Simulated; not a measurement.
# Preparing AlClO (Pmmn) as a host crystal, part 2 of 2

Aim: the runs on the perfect crystal AlClO (Pmmn) that a defect calculation needs first.

Plane-wave PAW DFT, PBEsol; single point of the host's primitive cell on a dense mesh (the session's first sound run).

So far: Starting point; Primitive cell on a dense mesh; Self-consistent run; Defect free supercell relaxed from its symmetric sites.

## (5) Defect free supercell relaxed from displaced atoms

This step: plane-wave PAW DFT, PBEsol; relaxation of the defect-free supercell from random displacements, a test of the host's stability.

Contents of pristine.rattled/input.yaml:

```yaml
crystal:
  lattice:
    - [9.4165536694, 0.0, 0.0]
    - [3.1388512231, 7.2757341181, 0.0]
    - [0.0, 0.0, 8.2874769945]
  atoms:
    - { symbol: Al, position: [0.0, 0.5, 0.9007079656] }
    - { symbol: Al, position: [0.1666666667, 0.0, 0.9007079656] }
    - { symbol: Al, position: [0.0833333333, 0.75, 0.0992920344] }
    - { symbol: Al, position: [0.25, 0.25, 0.0992920344] }
    - { symbol: Cl, position: [0.0, 0.0, 0.6983615182] }
    - { symbol: Cl, position: [0.1666666667, 0.5, 0.6983615182] }
    - { symbol: Cl, position: [0.0833333333, 0.25, 0.3016384818] }
    - { symbol: Cl, position: [0.25, 0.75, 0.3016384818] }
    - { symbol: O, position: [0.0833333333, 0.25, 0.9532312664] }
    - { symbol: O, position: [0.25, 0.75, 0.9532312664] }
    - { symbol: O, position: [0.0, 0.0, 0.0467687336] }
    - { symbol: O, position: [0.1666666667, 0.5, 0.0467687336] }
    - { symbol: Al, position: [0.3333333333, 0.5, 0.9007079656] }
    - { symbol: Al, position: [0.5, 0.0, 0.9007079656] }
    - { symbol: Al, position: [0.4166666667, 0.75, 0.0992920344] }
    - { symbol: Al, position: [0.5833333333, 0.25, 0.0992920344] }
    - { symbol: Cl, position: [0.3333333333, 0.0, 0.6983615182] }
    - { symbol: Cl, position: [0.5, 0.5, 0.6983615182] }
    - { symbol: Cl, position: [0.4166666667, 0.25, 0.3016384818] }
    - { symbol: Cl, position: [0.5833333333, 0.75, 0.3016384818] }
    - { symbol: O, position: [0.4166666667, 0.25, 0.9532312664] }
    - { symbol: O, position: [0.5833333333, 0.75, 0.9532312664] }
    - { symbol: O, position: [0.3333333333, 0.0, 0.0467687336] }
    - { symbol: O, position: [0.5, 0.5, 0.0467687336] }
    - { symbol: Al, position: [0.6666666667, 0.5, 0.9007079656] }
    - { symbol: Al, position: [0.8333333333, 0.0, 0.9007079656] }
    - { symbol: Al, position: [0.75, 0.75, 0.0992920344] }
    - { symbol: Al, position: [0.9166666667, 0.25, 0.0992920344] }
    - { symbol: Cl, position: [0.6666666667, 0.0, 0.6983615182] }
    - { symbol: Cl, position: [0.8333333333, 0.5, 0.6983615182] }
    - { symbol: Cl, position: [0.75, 0.25, 0.3016384818] }
    - { symbol: Cl, position: [0.9166666667, 0.75, 0.3016384818] }
    - { symbol: O, position: [0.75, 0.25, 0.9532312664] }
    - { symbol: O, position: [0.9166666667, 0.75, 0.9532312664] }
    - { symbol: O, position: [0.6666666667, 0.0, 0.0467687336] }
    - { symbol: O, position: [0.8333333333, 0.5, 0.0467687336] }
basis:
  ecutwfc: 420
  xc_grid: 2
hamiltonian:
  xc: pbesol
kpoints:
  mp_grid: { grid: [1, 1, 1] }
scf:
  occupations: { method: fermi_dirac, width: 0.01 }
  max_iter: 80
output:
  forces: true
relax:
  f_tol: 0.01
  max_steps: 120
  random_displacement: { amplitude: 0.08, seed: 57 }
checkpoint:
  write: "../pristine.rattled.run"
  compress: false
  write_wavefunctions: false
  write_every: 100000
```

Started as:

```bash
dft run input.yaml --threads 4 --pin off --max-ram 7536MiB --backend cpu --events-out ev --progress --plain --runs-dir out
```

Numbers of over 12 decimals in the logs are rounded to 6 here.

The log of the run:

```text
[...]
Crystal: 36 atoms, lattice volume = 567.794 Å³
Basis set: ecut = 420 eV, 11065 PW (Γ), exchange–correlation on 128×108×120 points (8 copies of the dense FFT grid, shifted against one another)
Bands: 132, of which v1, the nominal top of the filled ones, is band 96 counted from 1 (95 counted from 0)
Symmetry: 1 space group operations
k-points: 1
[...]
SCF iter   1: F=—  HF=-25808.090269 eV  |F-HF|=—  |Δ(HF+E_count)|=         —  Δρ=8.90e-3  dr2=3.67e-1  ethr=1.77e-3  ⟨swp⟩=7.0  Hψ=643  notcnv=0  defer=12
[...]
SCF iter   7: F=-25807.985271 eV  HF=-25807.985271 eV  |F-HF|=6.99e-8  |Δ(HF+E_count)|=   3.28e-6  Δρ=8.82e-6  dr2=4.44e-7  ethr=1.30e-9  ⟨swp⟩=5.0  Hψ=395  notcnv=0
SCF 1 converged in 7 iterations: F = -25807.985271 eV  dr2 = 4.44e-7
[...]
relax step   1: F+E_penalty+E_count = -25807.98527113 eV  Δ(F+E_penalty+E_count) = +0.000e0 eV  max|allowed force component| = 2.026e0 eV/Å  Δτ_max = 0.0000 Å  (7 SCF iters, dr2 threshold 2.50e-6 eV, accepted)
[... the SCF cycles and remarks between the steps are left out from here to the last step ...]
relax step   2: F+E_penalty+E_count = -25808.88836065 eV  Δ(F+E_penalty+E_count) = -9.031e-1 eV  max|allowed force component| = 1.232e0 eV/Å  Δτ_max = 0.1000 Å  (5 SCF iters, dr2 threshold 1.00e-4 eV, accepted)
relax step   3: F+E_penalty+E_count = -25809.44336760 eV  Δ(F+E_penalty+E_count) = -5.550e-1 eV  max|allowed force component| = 1.314e-1 eV/Å  Δτ_max = 0.0854 Å  (5 SCF iters, dr2 threshold 9.49e-5 eV, accepted)
relax step   4: F+E_penalty+E_count = -25809.44866069 eV  Δ(F+E_penalty+E_count) = -5.293e-3 eV  max|allowed force component| = 1.602e-2 eV/Å  Δτ_max = 0.0143 Å  (5 SCF iters, dr2 threshold 1.08e-6 eV, accepted)
SCF iter   1: F=—  HF=-25809.447894 eV  |F-HF|=—  |Δ(HF+E_count)|=         —  Δρ=6.34e-5  dr2=3.26e-5  ethr=1.10e-7  ⟨swp⟩=2.0  Hψ=260  notcnv=0  defer=32
[...]
SCF iter   5: F=-25809.448723 eV  HF=-25809.448723 eV  |F-HF|=1.95e-9  |Δ(HF+E_count)|=   2.56e-8  Δρ=1.33e-6  dr2=1.55e-8  ethr=5.21e-11  ⟨swp⟩=4.0  Hψ=420  notcnv=0
SCF 5 converged in 5 iterations: F = -25809.448723 eV  dr2 = 1.55e-8
relax step   5: F+E_penalty+E_count = -25809.44872263 eV  Δ(F+E_penalty+E_count) = -6.194e-5 eV  max|allowed force component| = 1.065e-3 eV/Å  Δτ_max = 0.0016 Å  (5 SCF iters, accepted)
SCF converged after 5 iterations
Free energy (F): -25809.448723 eV
[...]
Internal energy: -25809.448723 eV  (E = F + TS)
E sigma→0 (E₀):  -25809.448723 eV
Fermi energy:    5.815510 eV
[...]
--- Forces (eV/Å), atoms counted from 1 ---
  atom   1  Al     0.00040645    -0.00027236    -0.00029451
  atom   2  Al     0.00027325     0.00020758     0.00004944
  atom   3  Al     0.00007792    -0.00028620    -0.00106517
  atom   4  Al    -0.00070471     0.00015972    -0.00049131
  atom   5  Cl    -0.00012987     0.00005315    -0.00043637
  atom   6  Cl     0.00013338     0.00016272     0.00029529
  atom   7  Cl    -0.00005357    -0.00021233     0.00009312
  atom   8  Cl     0.00002402     0.00012363     0.00042285
  atom   9  O      0.00005237     0.00000885     0.00088278
  atom  10  O      0.00016311     0.00018753     0.00049427
  atom  11  O     -0.00025977     0.00014537    -0.00003204
  atom  12  O      0.00030242    -0.00015118    -0.00007772
  atom  13  Al    -0.00024814     0.00019602    -0.00050152
  atom  14  Al    -0.00016250    -0.00022572    -0.00052249
  atom  15  Al    -0.00024578     0.00006765    -0.00044533
  atom  16  Al     0.00006370     0.00009670    -0.00071743
  atom  17  Cl     0.00002175    -0.00024271    -0.00006870
  atom  18  Cl     0.00012636    -0.00014096    -0.00021556
  atom  19  Cl     0.00021233    -0.00026218     0.00037960
  atom  20  Cl     0.00013607    -0.00012440     0.00047011
  atom  21  O     -0.00014304     0.00009623     0.00080622
  atom  22  O      0.00002108    -0.00003399     0.00088271
  atom  23  O      0.00021586    -0.00002770    -0.00006368
  atom  24  O     -0.00012534    -0.00005825    -0.00017459
  atom  25  Al    -0.00019312     0.00031081    -0.00056539
  atom  26  Al    -0.00012234     0.00001880    -0.00034883
  atom  27  Al     0.00021007     0.00009461    -0.00027350
  atom  28  Al     0.00074857    -0.00017074    -0.00044714
  atom  29  Cl    -0.00009279    -0.00004604    -0.00042321
  atom  30  Cl    -0.00020116     0.00009450    -0.00018816
  atom  31  Cl    -0.00013271     0.00010222     0.00080254
  atom  32  Cl    -0.00014805    -0.00006492     0.00050346
  atom  33  O      0.00024085     0.00026543     0.00096251
  atom  34  O     -0.00001356     0.00003003     0.00077011
  atom  35  O     -0.00023941     0.00021203    -0.00036240
  atom  36  O     -0.00020951    -0.00032175    -0.00012074
  max |Σ_I F_I| component: 2.08e-5 eV/Å
--- Relaxed structure (5 steps of the walk, 5 accepted, 0 SCFs on fresh bases) ---
  F+E_penalty+E_count = -25809.44872263 eV   max|allowed force component| = 1.065e-3 eV/Å
  atoms:
    - { symbol: Al, position: [0.000345, 0.499891, 0.901365] }
    - { symbol: Al, position: [0.167014, -0.000112, 0.901365] }
    - { symbol: Al, position: [0.083681, 0.749891, 0.099770] }
    - { symbol: Al, position: [0.250349, 0.249892, 0.099762] }
    - { symbol: Cl, position: [0.000357, -0.000129, 0.699101] }
    - { symbol: Cl, position: [0.167018, 0.499876, 0.699092] }
    - { symbol: Cl, position: [0.083675, 0.249907, 0.302028] }
    - { symbol: Cl, position: [0.250352, 0.749881, 0.302029] }
    - { symbol: O, position: [0.083677, 0.249890, 0.953795] }
    - { symbol: O, position: [0.250350, 0.749887, 0.953801] }
    - { symbol: O, position: [0.000351, -0.000112, 0.047328] }
    - { symbol: O, position: [0.167010, 0.499891, 0.047323] }
    - { symbol: Al, position: [0.333682, 0.499890, 0.901369] }
    - { symbol: Al, position: [0.500348, -0.000106, 0.901371] }
    - { symbol: Al, position: [0.417017, 0.749891, 0.099759] }
    - { symbol: Al, position: [0.583681, 0.249889, 0.099766] }
    - { symbol: Cl, position: [0.333675, -8.567817242205247e-5, 0.699098] }
    - { symbol: Cl, position: [0.500340, 0.499908, 0.699100] }
    - { symbol: Cl, position: [0.417004, 0.249914, 0.302029] }
    - { symbol: Cl, position: [0.583675, 0.749904, 0.302025] }
    - { symbol: O, position: [0.417018, 0.249892, 0.953800] }
    - { symbol: O, position: [0.583680, 0.749893, 0.953792] }
    - { symbol: O, position: [0.333679, -0.000107, 0.047326] }
    - { symbol: O, position: [0.500354, 0.499889, 0.047329] }
    - { symbol: Al, position: [0.667016, 0.499887, 0.901369] }
    - { symbol: Al, position: [0.833685, -0.000114, 0.901371] }
    - { symbol: Al, position: [0.750345, 0.749890, 0.099758] }
    - { symbol: Al, position: [0.917011, 0.249891, 0.099757] }
    - { symbol: Cl, position: [0.667016, -0.000105, 0.699104] }
    - { symbol: Cl, position: [0.833685, 0.499880, 0.699096] }
    - { symbol: Cl, position: [0.750354, 0.249879, 0.302021] }
    - { symbol: Cl, position: [0.917013, 0.749892, 0.302026] }
    - { symbol: O, position: [0.750348, 0.249886, 0.953792] }
    - { symbol: O, position: [0.917013, 0.749889, 0.953796] }
    - { symbol: O, position: [0.667016, -0.000111, 0.047334] }
    - { symbol: O, position: [0.833677, 0.499893, 0.047326] }
```

Wall time 5.1 s (4 threads of Intel Xeon 6975P-C (Granite Rapids), shared host); peak memory 0.69 GiB; 16 s of CPU time.

Step by step:

```tsv
step	energy less that of the first step (eV)	largest force component (eV/Å)
1	0.0000	2.0264
2	-0.9031	1.2321
3	-1.4581	0.1314
4	-1.4634	0.0160
5	-1.4635	0.0011
```

The relaxation ends 41 meV an atom lower than the displaced start, with a largest force component of 0.0011 eV/Å.

## (6) What came out

```yaml
supercell_relaxed_in_its_symmetry_less_the_displaced_and_relaxed_one: 0.000 eV
energy_an_atom_at_the_zone_centre_alone_less_that_on_the_dense_mesh: 0.021 eV
```

In words: Step 5: The energy fell by 1.463 eV from the randomly displaced start; the atoms end within 0.005 Å of the sites as typed, once the mean shift is taken out. The displaced cell ends within 0.01 eV of the symmetric one relaxed in its symmetry, so no lower structure shows in this supercell. All at zero temperature.

[Logs are printed without paths, hosts, clocks, repeated set-up lines and the standing remarks that a program may print on its own settings, such as how far it seeks lower states.]

[Hosts, paths, dates, database ids (printed as entryN), source tags and the programs' standing remarks are cut or masked in the printed files.]

[Runs of the host that timed out are not shown.]

[For some hosts the program warned that the k-mesh of the response run may be too coarse for force constants and the static dielectric constant; such warnings are not always shown.]
